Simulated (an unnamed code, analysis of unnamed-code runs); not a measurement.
# V_Si-Bi_Si in Si (Fd-3m), charge +1

Aim: the structure, spin and electronic states of V_Si-Bi_Si in Si (Fd-3m) with charge +1. The model is a cell of 216 host atoms with 1 site emptied and 1 Bi put on a site of the host.

Program: the unnamed code. Level of theory: plane-wave PAW DFT, PBE; relaxation and single points of a defect supercell at fixed charge in a uniform background. Results are calculated unless marked as measured.

## 1. The structure

The cell holds 215 atoms: 214 Si and 1 Bi. Its edges and angles: a = 16.409 Å, b = 16.409 Å, c = 16.409 Å, α = 90.0°, β = 90.0°, γ = 90.0°. It derives from Si (space group Fd-3m). Nearest the centre at fractional (0.375, 0.375, 0.375): Bi105 at 1.18 Å, Si16 at 2.98 Å, Si108 at 2.98 Å, Si31 at 2.98 Å, Si107 at 2.98 Å, Si78 at 2.98 Å, Si106 at 2.98 Å, Si35 at 4.04 Å. The cell carries charge +1.

Known beforehand: the electronic dielectric constant, 12.98, and the static one, 12.98, computed on the host (DFPT, PBE).

The cell's shortest repeat is 16.4 Å.

Spin is on, and the cell's moment is fixed at 2 μB.

## 2. Relaxing the atoms, PBE

Random displacements of about 0.05 Å break the site symmetry at the start, so that the relaxation can reach a distorted minimum if there is one. Forces are taken at the zone centre alone. The cell holds 1 electron fewer than the neutral one, with a uniform background that keeps it neutral on the whole. The moment is locked at 2 μB to get this spin state; other moments, where tried, are runs of their own.

File qp1_M2.relax_smeared/input.yaml:

```yaml
crystal:
  lattice:
    - [5.46982038, 0.0, 0.0]
    - [0.0, 5.46982038, 0.0]
    - [0.0, 0.0, 5.46982038]
  atoms:
    - { symbol: Si, position: [0.0, 0.0, 0.0] }
    - { symbol: Si, position: [0.0, 0.5, 0.5] }
    - { symbol: Si, position: [0.5, 0.0, 0.5] }
    - { symbol: Si, position: [0.5, 0.5, 0.0] }
    - { symbol: Si, position: [0.25, 0.25, 0.25] }
    - { symbol: Si, position: [0.25, 0.75, 0.75] }
    - { symbol: Si, position: [0.75, 0.25, 0.75] }
    - { symbol: Si, position: [0.75, 0.75, 0.25] }
  supercell: [3, 3, 3]
  defects: [{ vacancy: 108 }, { substitution: { at: 104, symbol: Bi } }]
total_charge: 1
basis:
  ecutwfc: 420
  xc_grid: 2
hamiltonian:
  xc: pbe
kpoints:
  mp_grid: { grid: [1, 1, 1] }
magnetization:
  spin_polarized: true
  initial_magnetization: 2
  spin_locking: { lock_magnetization: hard }
scf:
  occupations: { method: fermi_dirac, width: 0.01 }
  max_iter: 100
output:
  forces: true
  charged_corrections:
    epsilon: 12.98
    static_epsilon: 12.98
    defect_position: [0.375, 0.375, 0.375]
relax:
  f_tol: 0.01
  max_steps: 80
  random_displacement: { amplitude: 0.05, seed: 4151 }
checkpoint:
  write: "../qp1_M2.relax_smeared.run"
  compress: false
  write_wavefunctions: true
  write_every: 100000
```

Command:

```sh
$ dft run input.yaml --threads 12 --pin off --max-ram 56524MiB --backend cuda --events-out ev --progress --plain --runs-dir out
```

What it wrote:

```text
[... repeated set-up lines and file paths are left out, and long positions are rounded to six places ...]
Engine: dft, aarch64-unknown-linux-gnu
[...]
Pseudopotential: Si, paw, valence charge 4, recommended cutoff 420 eV (normal), Si.paw
Pseudopotential: Bi, paw, valence charge 15, recommended cutoff 420 eV (normal), Bi.paw
Functional definition: PBE
[...]
Crystal: 215 atoms, lattice volume = 4418.582 Å³
Basis set: ecut = 420 eV, 86407 PW (Γ), exchange–correlation on 240×240×240 points (8 copies of the dense FFT grid, shifted against one another)
Bands: 651, of which v1, the nominal top of the filled ones, is band 435 counted from 1 (434 counted from 0)
[...]
k-points: 1
[...]
spin=Collinear: Kerker preconditioning applied to the charge; magnetization (m = ρ↑ − ρ↓) channel mixes plain (no charge-response kernel on spin).
[...]
SCF 1 converged in 19 iterations: F = -148454.080525 eV  dr2 = 1.25e-7
[...]
relax step   1: F+E_penalty+E_count = -148454.08052533 eV  Δ(F+E_penalty+E_count) = +0.000e0 eV  max|allowed force component| = 3.492e0 eV/Å  Δτ_max = 0.0000 Å  (19 SCF iters, dr2 threshold 2.50e-6 eV [...]
[... the SCF cycles and remarks between the steps are left out from here to the last step ...]
relax step   9: F+E_penalty+E_count = -148459.87442751 eV  Δ(F+E_penalty+E_count) = -4.608e-4 eV  max|allowed force component| = 2.283e-2 eV/Å  Δτ_max = 0.0217 Å  (9 SCF iters, dr2 threshold 2.23e-7 e [...]
relax step  10: F+E_penalty+E_count = -148459.87492541 eV  Δ(F+E_penalty+E_count) = -4.979e-4 eV  max|allowed force component| = 2.924e-3 eV/Å  Δτ_max = 0.0029 Å  (6 SCF iters, dr2 threshold 2.09e-7 e [...]
[...]
relax step  11: F+E_penalty+E_count = -148459.87492542 eV  Δ(F+E_penalty+E_count) = -6.956e-9 eV  max|allowed force component| = 2.935e-3 eV/Å  Δτ_max = 0.0000 Å  (2 SCF iters, accepted)
[...]
```

Run time: 31 s. Hardware: 1 × NVIDIA GB200 with 12 threads of Arm Neoverse V2, shared host; peak memory 4.1 GiB.

Relaxation path:

```
step  energy less that of the first step (eV)  largest force component (eV/Å)
   1                                   0.0000                          3.4919
   2                                  -4.3614                          1.4003
   3                                  -5.4138                          0.6292
   4                                  -5.6600                          0.2532
   5                                  -5.7527                          0.1895
   6                                  -5.7841                          0.0672
   7                                  -5.7925                          0.0398
   8                                  -5.7934                          0.0252
   9                                  -5.7939                          0.0228
  10                                  -5.7944                          0.0029
  11                                  -5.7944                          0.0029
```

The atoms that moved most (Å, from the sites as typed, ahead of the random displacement, the mean shift of all atoms taken out):

```
 atom      dx      dy      dz  length
Bi105   0.680   0.680   0.680   1.178
Si107  -0.018  -0.072  -0.026   0.078
Si106  -0.072  -0.016  -0.026   0.078
Si108  -0.015  -0.013  -0.074   0.077
 Si31   0.011   0.066   0.020   0.070
 Si16   0.009   0.006   0.069   0.070
 Si78   0.066   0.009   0.019   0.070
Si110  -0.043  -0.018  -0.043   0.063
```

The largest force component ends at 0.0029 eV/Å, within the tolerance of 0.01 eV/Å. The energy fell by 5.79 eV, counted from the randomly displaced start.

Neighbours of the ideal centre at the end:

```
 atom  distance (Å)
Bi105         0.003
Si107         2.969
Si106         2.971
 Si31         2.973
 Si78         2.975
Si108         2.982
 Si16         2.983
 Si35         4.065
Si103         4.066
 Si82         4.066
 Si39         4.067
Si102         4.067
 Si86         4.068
 Si99         4.069
 Si98         4.072
 Si88         4.075
```

## 3. Single point

This run also reports how far each state near the gap is spread, and the spin density at the nuclei.

File qp1_M2.point/input.yaml:

```yaml
crystal:
  checkpoint: "../qp1_M2.relax_smeared.run"
  host: checkpoint
total_charge: 1
basis:
  ecutwfc: 420
  xc_grid: 2
hamiltonian:
  xc: pbe
kpoints:
  mp_grid: { grid: [1, 1, 1] }
magnetization:
  spin_polarized: true
  initial_magnetization: 2
  spin_locking: { lock_magnetization: hard }
scf:
  occupations: { method: fermi_dirac, width: 0.01 }
  max_iter: 100
output:
  forces: true
  eigenvalues: true
  charged_corrections:
    epsilon: 12.98
    static_epsilon: 12.98
    defect_position: [0.375, 0.375, 0.375]
  eigenstates: { localisation: true }
  populations: true
  efg: {}
  band_densities: [{ bands: [v1, v1] }, { bands: [c1, c1] }]
  write_density: true
  write_potential: true
  volumetric_format: npy
  elf: true
checkpoint:
  read: "../qp1_M2.relax_smeared.run"
  write: "../qp1_M2.point.run"
  compress: false
  write_wavefunctions: false
  write_every: 100000
```

What it wrote:

```text
crystal.checkpoint: the structure is that of <dir>, a `relax` run, at its step 11: its result, under pbe at a charge of 1 e; 215 atoms read, 0 with a starting moment; crystal.structure_sha256 for this [...]
Bi: output.efg is read without spin–orbit coupling, which moves field gradients at and beside such atoms by some per cent and up to a factor of two; PAW files take it under magnetization.noncollinear  [...]
[...]
Crystal: 215 atoms, lattice volume = 4418.582 Å³
Basis set: ecut = 420 eV, 86407 PW (Γ), exchange–correlation on 240×240×240 points (8 copies of the dense FFT grid, shifted against one another)
Bands: 651, of which v1, the nominal top of the filled ones, is band 435 counted from 1 (434 counted from 0)
[...]
SCF iter   2: F=-148459.874925 eV  HF=-148459.874925 eV  |F-HF|=1.66e-8  |Δ(HF+E_count)|=  2.91e-11  Δρ=1.34e-7 (↑1.34e-7 ↓1.31e-7)  dr2=2.24e-8  dr2_m=9.84e-11  M=2.000 μB ∫|m|=2.206 μB  ethr=3.37e-1 [...]
SCF 1 converged in 2 iterations: F = -148459.874925 eV  dr2 = 2.24e-8
[...]
SCF converged after 2 iterations
Magnetization: 2.0000 μB (436.0000 up, 434.0000 down)
Absolute magnetization: 2.2097 μB (∫|ρ↑−ρ↓|, with the PAW one-centre terms)
[...]
spilling = 0.009105 (of n_electrons = 870.000000)
--- Band densities, each state counted as filled ---
[...]
```

The job ended after 20 s (1 × NVIDIA GB200 with 12 threads; peak memory 3.8 GiB).

From eigenstates.tsv, first k-point; energies on the run's zero. The participation number counts the atoms that a state is spread over, of 215; bands count from 0.

```
spin  band  energy (eV)  occupation  participation  largest share on  share
down   428        5.476        1.00          149.0              Si40   0.01
down   429        5.509        1.00          139.9             Bi105   0.02
down   430        5.510        1.00          138.4             Bi105   0.02
down   431        5.886        1.00          150.1              Si16   0.03
down   432        5.889        1.00          166.4             Si106   0.02
down   433        5.916        1.00          169.7              Si31   0.02
down   434        6.296        0.00           44.0              Si16   0.06
down   435        6.463        0.00           31.5              Si16   0.10
down   436        6.488        0.00           26.0             Si107   0.10
down   437        6.761        0.00          162.4             Bi105   0.01
down   438        6.764        0.00          165.3             Bi105   0.01
  up   430        5.497        1.00          144.2             Bi105   0.02
  up   431        5.847        1.00          129.9             Si107   0.03
  up   432        5.852        1.00          142.3              Si16   0.03
  up   433        5.868        1.00          119.9              Si16   0.03
  up   434        6.176        1.00           63.6              Si31   0.04
  up   435        6.316        0.72           35.6             Si107   0.08
  up   436        6.335        0.28           33.3              Si16   0.10
  up   437        6.749        0.00          159.1             Bi105   0.02
  up   438        6.749        0.00          158.8             Bi105   0.02
  up   439        6.775        0.00          187.1             Si199   0.01
  up   440        6.777        0.00          179.8               Si1   0.01
```

The largest moments in the atoms' spheres: Si107 0.08, Si31 0.08, Si106 0.07, Si78 0.07, Si108 0.05, Si16 0.05 μB.

Contact couplings A = (2/3) μ0 ge μB gN μN ρs / (2S h), for each element's most abundant magnetic isotope:

```
 atom  isotope  distance from the centre (Å)  contact spin density (e/Å³)  A (MHz)
Bi105    209Bi                          0.00                         51.4   2785.1
Si107     29Si                          2.97                        0.706    -46.5
 Si31     29Si                          2.97                        0.704    -46.3
Si106     29Si                          2.97                        0.655    -43.1
 Si78     29Si                          2.97                        0.653    -43.0
Si108     29Si                          2.98                        0.403    -26.6
 Si16     29Si                          2.98                        0.402    -26.5
 Si92     29Si                          6.25                       0.0683     -4.5
 Si32     29Si                          6.26                       0.0680     -4.5
Si153     29Si                          6.26                       0.0662     -4.4
```

From the caveats of place-levels on the PBE run of this state at the zone centre alone, each cut to its opening words:

- charge +1 (2 μB): it parts from the run at its places by a charge that spreads by about 4 Å along one vector (2.8 Å or more is wide), by the spins about the atoms, where the [...]
- charge +1 (2 μB): its only k-point is the zone centre, where a defect's energies can be off by tenths of an eV or more
- charge +1 (2 μB): its moments are held at its close (magnetization.spin_locking), by a field of 0.015 eV a Bohr magneton, and its energy and levels are of the state that this [...]
- charge +1 (2 μB): flagged: stability check not made

## 4. What came out

* charge: +1
* total moment: 2.00 μB, locked in the input
* energy over the lowest state of this charge, uncorrected: 0.12 eV
* energy gained in the first finished relaxation of this state as set up: 5.79 eV, from the randomly displaced start
* largest displacement from the ideal sites: 1.18 Å
* atoms nearest to the centre: Bi 0.00, Si 2.97, Si 2.97, Si 2.97, Si 2.97, Si 2.98, Si 2.98 Å
* correction by place-levels, image charge and alignment (PBE): 0.06 eV
* states at the filling edge: filled in part

What this shows: At charge +1 the cell relaxes by 5.79 eV from its start (a figure that depends in part on that start) in its first finished relaxation; after the last one (PBE) atoms stand up to 1.18 Å from the ideal sites. place-levels (PBE) holds charge +1 at 0 μB (lowest) and 2 μB (0.12 eV over the lowest), and puts (+1/0) at 0.31 eV above the valence top, with a gap of 0.60 eV. Another run of this charge, with another spin or start, lies 0.12 eV lower under PBE at the zone centre alone, a margin that sampling or further relaxation can turn. The energy fell by 5.794 eV from the randomly displaced start; against the sites as typed, Bi105 ends farthest off, by 1.18 Å, once the mean shift is taken out. Under PBE at the zone centre alone, some levels at the filling edge are filled in part, under a smearing of 0.01 eV. Keep in mind: PBE makes the gap too small and tends to spread out bound carriers; spin–orbit coupling, which can matter with heavy atoms, is left out.

[Logs are printed without paths, hosts, clocks, repeated set-up lines and the standing remarks that a program may print on its own settings, such as how far it seeks lower states.]

[Hosts, paths, dates, database ids (printed as entryN), source tags and the programs' standing remarks are cut or masked in the printed files.]

[A defect's name tells the site on which it was built; relaxed atoms can leave that site.]

[For some hosts the program warned that the k-mesh of the response run may be too coarse for force constants and the static dielectric constant; such warnings are not shown here.]
